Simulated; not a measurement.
## Screened interactions in NaTiS2 (R3m)

Aim: U, U′ and J for the Ti t2g shell of NaTiS2 (R3m).

Main program and level: unnamed code; non-magnetic LDA, then constrained RPA, plane waves, PAW.

## 1. Set-up

The structure is trigonal, space group R3m (No. 160). Conventional cell: a = 3.513 Å, b = 3.513 Å, c = 20.371 Å, α = 90.00°, β = 90.00°, γ = 120.00°. Na has 6 S at 2.80 to 2.85 Å nearest. Nearest to Ti lie 6 S at 2.48 Å. S has 3 Ti at 2.48 Å and 3 Na at 2.80 Å nearest. Nearest to S lie 3 Ti at 2.48 Å and 3 Na at 2.85 Å. Farther neighbours and most contacts between anions are not listed.

The cell and positions are those that the Materials Project relaxed with its own functionals (PBE, PBE+U or r2SCAN), kept fixed. At the settings of the band run the largest force is still 0.29 eV/Å. The default PAW set here is soft_2. Its files were made with PBE.

## 2. LDA bands and orbital weights

This step: DFT, LDA, plane waves, PAW.

The input, input.yaml:

```yaml
crystal:
  lattice:
    - [4.74834404, 4.74834404, -2.26435169]
    - [4.74834404, 2.26435169, -4.74834404]
    - [2.26435169, 4.74834404, -4.74834404]
  atoms:
    - { symbol: Na, position: [0.8335764, 0.8335764, 0.8335764] }
    - { symbol: Ti, position: [0.00224612, 0.00224612, 0.00224612] }
    - { symbol: S, position: [0.40562902, 0.40562902, 0.40562902] }
    - { symbol: S, position: [0.59854647, 0.59854647, 0.59854647] }
kpoints:
  mp_grid: { grid: [12, 12, 12] }
  band_path:
    path:
      - [[0.0, 0.0, 0.0], [0.5, 0.5, 0.5], [0.81846413, 0.18153587, 0.5]]
      - [[0.5, -0.18153587, 0.18153587], [0.5, 0.0, 0.0], [0.0, 0.0, 0.0], [0.34076794, -0.34076794, 0.0]]
      - [[0.65923206, 0.0, 0.34076794], [0.5, 0.0, 0.5], [0.0, 0.0, 0.0]]
    npoints: 10
hamiltonian:
  xc: lda
scf:
  occupations: { method: gaussian, width: 0.08 }
  n_extra_bands: 19
  max_iter: 150
output:
  eigenvalues: true
  forces: true
  stress: true
  fatbands: true
  write_density: true
  write_potential: true
  elf: true
  volumetric_format: npy
```

On the command line:

```sh
$ dft run input.yaml --threads 4 --pin off --max-ram 9216MiB --backend cpu --events-out ev --progress --plain --runs-dir out
```

Numbers of over 12 decimals in the logs are rounded to 6 here.

Output:

```text
basis.fft_grid_basis auto: the FFT boxes are laid along the combinations [[1, -1, 0], [0, 1, 0], [0, -1, 1]] of the cell's own vectors, 3.513, 7.087 and 3.513 Å long. The dense box has 24×48×24 points. Along the cell's own vectors, as sized, it would have 48×48×48, 4.00 times as many. Of the 6 symmetry operations that the crystal satisfies within crystal.symmetry.tolerance (time reversal apart; of a slab, those that  [...]
scf.n_extra_bands = 19 over 17 filled bands (N_el = 33.0): the run solves 36 bands
Engine: dft, aarch64-unknown-linux-gnu
Pseudopotentials: kind: paw
Pseudopotential: Na, paw, valence charge 9, recommended cutoff 420 eV (normal), Na.paw
Pseudopotential: Ti, paw, valence charge 12, recommended cutoff 420 eV (normal), Ti.paw
Pseudopotential: S, paw, valence charge 6, recommended cutoff 420 eV (normal), S.paw
Functional definition: SPW92
  exchange = slater_x
  correlation = pw_c
Crystal: 4 atoms, lattice volume = 72.568 Å³
Basis set: ecut = 420 eV, 1415 PW (Γ), FFT grids on a1−a2, a2, −a2+a3
Bands: 36, of which v1, the nominal top of the filled ones, is band 17 counted from 1 (16 counted from 0)
Symmetry: 6 space group operations
Space group: R3m (ITA 160), of the structure as read, at distance tolerance 4.2e-5 Å
k-points: 189 of 1728 (time reversal used)
Non-local potential: Na, projectors of the file, l = 0: 3, l = 1: 2, l = 2: 1
Non-local potential: Ti, projectors of the file, l = 0: 3, l = 1: 2, l = 2: 3, l = 3: 1
Non-local potential: S, projectors of the file, l = 0: 2, l = 1: 2, l = 2: 2
PAW form: soft (Blöchl's): semilocal exchange-correlation on the pseudo side does not see the compensation charge
PAW frozen core: Na, regenerated for the run's functional, and the local potential with it (the file was generated under x = pbe(κ = 0.804, μ = 0.219515), c = pbe(β = 0.066725))
PAW frozen core: Ti, regenerated for the run's functional, and the local potential with it (the file was generated under x = pbe(κ = 0.804, μ = 0.219515), c = pbe(β = 0.066725))
PAW frozen core: S, regenerated for the run's functional, and the local potential with it (the file was generated under x = pbe(κ = 0.804, μ = 0.219515), c = pbe(β = 0.066725))
PAW one-centre angular grid: Na, 110 points (default); XC on 64 Gauss nodes
PAW one-centre angular grid: Ti, 590 points (default); XC on 64 Gauss nodes
PAW one-centre angular grid: S, 110 points (default); XC on 64 Gauss nodes
Initial density: superposition of atomic densities (neutral atoms: chi_scale 0, normalization atom), corrected by the library's trained network
Initial wavefunctions: pseudopotential atomic-orbital guess
Functional: x = slater, c = lda
SCF iter   1: F=—  HF=-5661.691139 eV  |F-HF|=—  |Δ(HF+E_count)|=         —  Δρ=7.10e-3  dr2=3.30e-2  ethr=1.77e-3  ⟨swp⟩=5.1  Hψ=31464  notcnv=0  defer=1232
preconditioner: auto → LDOS  [metal: Δε(μ)=0.004 eV  Ē_g=13.903 eV  σ=0.080 eV  W_gap=0.03  n_scr=16 (ndim 8)  ℏωp=18.0 eV  f_vac=0.031  D(μ)=3.25/eV (n_scr^D=30)  β→1.0]
SCF iter   2: F=—  HF=-5661.682844 eV  |F-HF|=—  |Δ(HF+E_count)|=   8.30e-3  Δρ=3.84e-3  dr2=5.05e-3  ethr=1.00e-4  ⟨swp⟩=2.0  Hψ=12250  notcnv=0  defer=2253
SCF iter   3: F=—  HF=-5661.679572 eV  |F-HF|=—  |Δ(HF+E_count)|=   3.27e-3  Δρ=9.78e-4  dr2=5.23e-4  ethr=1.53e-5  ⟨swp⟩=2.0  Hψ=7003  notcnv=0  defer=2253
SCF iter   4: F=—  HF=-5661.679374 eV  |F-HF|=—  |Δ(HF+E_count)|=   1.99e-4  Δρ=1.95e-4  dr2=4.83e-5  ethr=1.59e-6  ⟨swp⟩=2.0  Hψ=6365  notcnv=0  defer=2253
SCF iter   5: F=—  HF=-5661.679368 eV  |F-HF|=—  |Δ(HF+E_count)|=   6.38e-6  Δρ=7.66e-5  dr2=4.77e-6  ethr=1.46e-7  ⟨swp⟩=2.7  Hψ=6463  notcnv=0  defer=2253
SCF iter   6: F=—  HF=-5661.679367 eV  |F-HF|=—  |Δ(HF+E_count)|=   1.05e-6  Δρ=1.49e-5  dr2=3.30e-7  ethr=1.44e-8  ⟨swp⟩=2.5  Hψ=6573  notcnv=0  defer=2253
SCF iter   7: F=-5661.679367 eV  HF=-5661.679367 eV  |F-HF|=3.49e-8  |Δ(HF+E_count)|=   1.63e-8  Δρ=6.85e-6  dr2=4.61e-8  ethr=3.03e-10  ⟨swp⟩=13.3  Hψ=43670  notcnv=0
SCF 1 converged in 7 iterations: F = -5661.679367 eV  dr2 = 4.61e-8
  greatest PAW one-centre occupation: 0.999 electrons in one spin orbital (limit 2), on the Na atom at site 0 (counted from 0), in its partial waves of l = 0
NSCF: frozen V_eff on 73 k-points
SCF converged after 7 iterations
Free energy (F): -5661.679367 eV
Harris-Foulkes:  -5661.679367 eV  (|F-HF|=3.49e-8)
Internal energy: -5661.668936 eV  (E = F + TS)
E sigma→0 (E₀):  -5661.674151 eV
Entropy (-TS):   -0.010430 eV (-2.608 meV/atom)
Fermi energy:    8.336484 eV
--- Per-component energies (eV) ---
  E_band       = -391.759553
  E_kinetic    = 608.849810
  E_local      = -2555.939576  (includes V_loc(G=0)·N_el)
  E_nonlocal   = 186.378680
  E_hartree    = 969.947435
  E_xc         = -329.279695
  E_vxc        = -349.308524  (∫ρ·V_xc dr)
  E_paw        = -2380.520854  (= ΣΔE_a)
  E_vpaw       = -221.632014  (= ΣTr[D̂ρ^β])
  E_aug_tail   = 0.000095  (compensation charges beyond the density's cutoff)
  E_ewald      = -2161.878066
  E_core_change = 0.773235  (= ΣΔE_core)
  E_smearing   = -0.010430  (= −TS)
  E_closure    = 0.000000  (closes the sum)
  Σ components = -5661.679367   (vs F -5661.679367, Δ=0.00e0)
--- Forces (eV/Å), atoms counted from 1 ---
  atom   1  Na     0.00606362     0.00606362    -0.00606362
  atom   2  Ti    -0.01056832    -0.01056832     0.01056832
  atom   3  S     -0.16025546    -0.16025546     0.16025546
  atom   4  S      0.16477020     0.16477020    -0.16477020
  max |Σ_I F_I| component: 1.00e-5 eV/Å
--- Stress (GPa, compression-positive) ---
       -4.855161       0.369086      -0.369086
        0.369086      -4.855161      -0.369086
       -0.369086      -0.369086      -4.855161
  P = ⅓ Tr σ = -4.8552 GPa (-48.552 kbar)
--- Band table (eV; the first three rows and the last of 189) ---
  k-point 0: bands = [... 13 lower, 6.0687, 7.0874, 7.0874, 8.3195, 8.3691, 8.3691, 10.9433, 10.9433, ... 15 higher]
  k-point 1: bands = [... 13 lower, 6.2431, 6.5290, 6.8694, 8.3326, 8.5190, 8.5749, 10.6775, 10.8827, ... 15 higher]
  k-point 2: bands = [... 13 lower, 5.4576, 6.3771, 6.4747, 8.2738, 8.7653, 8.9191, 10.3755, 10.7755, ... 15 higher]
  k-point 188: bands = [... 13 lower, 4.9276, 7.1559, 7.1559, 8.3680, 8.3680, 8.9638, 10.8277, 10.8277, ... 15 higher]
```

Run time: 17 s. Hardware: 4 threads of Arm Neoverse V1, shared host; peak memory 0.81 GiB; 67 s of CPU time.

Numbers from this step:

- pressure: -4.855 GPa

Electronic bands along the path, in eV, zero at the Fermi level:

| point | band 13 | band 14 | band 15 | band 16 | band 17 | band 18 | band 19 | band 20 |
| --- | --- | --- | --- | --- | --- | --- | --- | --- |
| Γ | -3.39 | -2.27 | -1.25 | -1.25 | -0.02 | 0.03 | 0.03 | 2.61 |
| halfway | -3.40 | -3.04 | -1.22 | -1.22 | 0.03 | 0.03 | 0.38 | 2.55 |
| T | -3.41 | -3.41 | -1.18 | -1.18 | 0.03 | 0.03 | 0.63 | 2.49 |
| halfway | -3.92 | -3.36 | -3.01 | -2.57 | 0.26 | 0.28 | 1.24 | 1.87 |
| H2 | -4.87 | -3.85 | -3.78 | -3.31 | 0.60 | 0.79 | 1.01 | 2.08 |
| jump to H0 | -4.87 | -3.85 | -3.78 | -3.31 | 0.60 | 0.79 | 1.01 | 2.08 |
| halfway | -3.95 | -3.89 | -3.48 | -3.29 | 0.14 | 0.94 | 1.12 | 1.91 |
| L | -3.66 | -3.62 | -3.43 | -2.49 | -0.53 | 0.98 | 1.30 | 2.55 |
| halfway | -3.93 | -3.31 | -2.20 | -2.17 | -0.20 | 0.70 | 0.82 | 2.13 |
| Γ | -3.39 | -2.27 | -1.25 | -1.25 | -0.02 | 0.03 | 0.03 | 2.61 |
| halfway | -4.33 | -3.38 | -2.93 | -2.17 | 0.09 | 0.60 | 1.06 | 1.71 |
| S0 | -4.94 | -3.86 | -3.79 | -3.30 | 0.60 | 0.82 | 0.99 | 2.10 |
| jump to S2 | -4.94 | -3.86 | -3.79 | -3.30 | 0.60 | 0.82 | 0.99 | 2.10 |
| halfway | -4.18 | -3.61 | -3.48 | -3.12 | -0.05 | 1.02 | 1.14 | 2.15 |
| F | -4.18 | -3.41 | -3.05 | -2.54 | -0.67 | 0.99 | 1.31 | 2.67 |
| halfway | -3.94 | -3.30 | -2.22 | -2.21 | -0.32 | 0.81 | 0.94 | 1.65 |
| Γ | -3.39 | -2.27 | -1.25 | -1.25 | -0.02 | 0.03 | 0.03 | 2.61 |

Of the projections kept (Ti 3d, S 3p), the largest for each band there; the rest of the weight can lie on other orbitals:

| point | band 13 | band 14 | band 15 | band 16 | band 17 | band 18 | band 19 | band 20 |
| --- | --- | --- | --- | --- | --- | --- | --- | --- |
| Γ | S 3p 0.55 | S 3p 0.98 | S 3p 0.99 | S 3p 0.99 | Ti 3d 0.77 | Ti 3d 0.97 | Ti 3d 0.97 | Ti 3d 0.54 |
| T | S 3p 0.56 | S 3p 0.56 | S 3p 0.99 | S 3p 0.99 | Ti 3d 0.97 | Ti 3d 0.97 | Ti 3d 0.79 | Ti 3d 0.54 |
| H2 | S 3p 0.79 | S 3p 0.79 | S 3p 0.94 | S 3p 0.77 | Ti 3d 0.91 | Ti 3d 0.81 | Ti 3d 0.85 | Ti 3d 0.58 |
| H0 | S 3p 0.79 | S 3p 0.79 | S 3p 0.94 | S 3p 0.77 | Ti 3d 0.91 | Ti 3d 0.81 | Ti 3d 0.85 | Ti 3d 0.58 |
| L | S 3p 0.66 | S 3p 0.96 | S 3p 0.64 | S 3p 0.98 | Ti 3d 0.80 | Ti 3d 1.00 | Ti 3d 0.91 | Ti 3d 0.61 |
| Γ | S 3p 0.55 | S 3p 0.98 | S 3p 0.99 | S 3p 0.99 | Ti 3d 0.77 | Ti 3d 0.97 | Ti 3d 0.97 | Ti 3d 0.54 |

Electrostatic potential energy in the ac plane of the conventional cell at fractional y = 0.333, with atoms of Na and Ti and S within 0.2 Å of it. With pseudopotentials it is smooth inside the atoms' cores, unlike the true potential.

Values in eV, 24 rows by 14 columns, each cell a mean:
```
  5   4   3   3   5   6   6   3  -1  -4  -2   2   5   6
  8  10  10  10   9   5  -7 -27 -28 -24 -27 -29 -14   2
 10  10  10  10  10   8   5  -5 -11 -14 -13  -7   2   7
  8   7   7   7   8   9  10  10  10  10  10  10  10   9
  8   8   7   8   8   9  10  10  10  10  10  10  10   9
 10  11  11  11  10   8   3  -8 -15 -17 -16 -11   0   7
  8  10  10  10   9   5  -6 -25 -28 -24 -27 -28 -12   2
  5   3   2   3   4   6   7   5   2   0   1   4   6   7
  5   3   2   3   5   7   9  10  11  11  11  11   9   8
  7   5   4   5   7   9  10  11  11  12  11  11  11   9
  9   9   9   9   9  10   9   9   8   8   8   9   9  10
  9  10  10  10   9   7   2 -12 -22 -26 -24 -16  -1   6
  9  10  10  10   9   7   4  -7 -16 -19 -17 -10   2   7
  9   9   8   9   9  10  10  10   9   9   9  10  10  10
  7   6   5   6   7   8   8   7   5   3   4   6   8   8
  6   9   9   9   7   2  -8 -21 -26 -28 -27 -23 -12  -1
  7   8   9   9   7   3  -6 -18 -24 -26 -25 -21 -10   0
  8   6   5   5   7   8   9   8   7   6   6   7   8   9
  9   8   8   8   9  10  11  11  11  11  11  11  11  10
  8   7   7   7   8   9   9  10  10  10  10  10   9   9
  8   8   7   8   8   9  10  10  10  10  10  10  10   9
  9   8   8   8   9  10  11  11  11  12  12  11  11  10
  7   5   4   5   7   9  10  11  12  12  12  12  11  10
  5   3   1   2   4   7   9  10  11  11  11  10   9   7
```
Columns run along a (3.5 Å; values clipped at the 3rd and 97th percentile), rows up along c (20.4 Å), edges of the conventional cell, whose origin can differ from the input's. Atoms in or near the plane, at fractional coordinates: Na at (0.67, 0.50), Ti at (0.67, 0.33), S at (0.67, 0.93), S at (0.67, 0.73).

ELF in the ac plane of the conventional cell at fractional y = 0.333, with atoms of Na and Ti and S within 0.2 Å of it. It is the smooth field of the valence electrons, not physical close to the nuclei.

Values, 24 rows by 14 columns, each cell a mean:
```
0.22 0.12 0.10 0.11 0.18 0.35 0.53 0.65 0.68 0.68 0.69 0.67 0.57 0.41
0.59 0.32 0.16 0.24 0.51 0.76 0.83 0.72 0.44 0.23 0.34 0.65 0.82 0.80
0.43 0.19 0.08 0.14 0.35 0.62 0.78 0.83 0.81 0.77 0.79 0.83 0.80 0.69
0.05 0.03 0.05 0.05 0.05 0.10 0.21 0.34 0.40 0.42 0.41 0.37 0.26 0.14
0.06 0.03 0.04 0.04 0.06 0.15 0.28 0.41 0.48 0.50 0.49 0.44 0.33 0.19
0.47 0.22 0.10 0.16 0.40 0.67 0.80 0.83 0.77 0.72 0.76 0.82 0.82 0.73
0.57 0.31 0.15 0.24 0.50 0.74 0.83 0.73 0.46 0.26 0.37 0.66 0.82 0.79
0.18 0.11 0.10 0.11 0.16 0.30 0.46 0.60 0.64 0.65 0.65 0.62 0.51 0.36
0.26 0.28 0.30 0.29 0.27 0.22 0.18 0.15 0.14 0.14 0.14 0.15 0.18 0.22
0.68 0.75 0.78 0.77 0.71 0.58 0.38 0.17 0.08 0.05 0.07 0.15 0.33 0.52
0.53 0.65 0.70 0.67 0.58 0.38 0.19 0.08 0.07 0.08 0.07 0.08 0.16 0.32
0.07 0.15 0.20 0.17 0.09 0.06 0.21 0.45 0.48 0.44 0.47 0.48 0.28 0.09
0.11 0.19 0.24 0.21 0.12 0.07 0.15 0.36 0.42 0.41 0.42 0.39 0.22 0.09
0.57 0.66 0.69 0.68 0.61 0.45 0.28 0.13 0.08 0.07 0.08 0.13 0.25 0.40
0.66 0.72 0.74 0.74 0.70 0.56 0.37 0.20 0.15 0.14 0.15 0.19 0.33 0.50
0.24 0.35 0.40 0.37 0.27 0.18 0.28 0.48 0.46 0.37 0.43 0.50 0.34 0.19
0.28 0.39 0.45 0.42 0.32 0.21 0.26 0.45 0.45 0.38 0.42 0.46 0.32 0.20
0.69 0.74 0.76 0.75 0.70 0.57 0.39 0.21 0.14 0.12 0.12 0.17 0.32 0.51
0.51 0.56 0.58 0.57 0.53 0.43 0.31 0.17 0.10 0.07 0.08 0.13 0.25 0.38
0.06 0.07 0.07 0.07 0.06 0.05 0.05 0.04 0.03 0.02 0.02 0.03 0.04 0.05
0.08 0.09 0.09 0.09 0.09 0.08 0.06 0.04 0.02 0.02 0.02 0.03 0.05 0.07
0.57 0.65 0.68 0.66 0.60 0.46 0.29 0.12 0.05 0.03 0.04 0.08 0.22 0.40
0.67 0.74 0.77 0.75 0.69 0.55 0.38 0.18 0.08 0.05 0.06 0.12 0.30 0.50
0.22 0.24 0.26 0.25 0.22 0.20 0.18 0.17 0.17 0.17 0.17 0.16 0.16 0.18
```
Columns run along a (3.5 Å), rows up along c (20.4 Å), edges of the conventional cell, whose origin can differ from the input's. Atoms in or near the plane, at fractional coordinates: Na at (0.67, 0.50), Ti at (0.67, 0.33), S at (0.67, 0.93), S at (0.67, 0.73).

(Continued in part 2 of 2.)

[Paths, hosts, dates, memory and timing lines, banners, echoed tables and standing remarks are left out of the program output.]

[Logs are printed without paths, hosts, clocks, repeated set-up lines and the standing remarks that a program may print on its own settings, such as how far it seeks lower states.]

[Runs of the session that timed out or met a known fault of the program may be left out.]

[Hosts, paths, dates, database ids (printed as entryN), source tags and the programs' standing remarks are cut or masked in the printed files.]
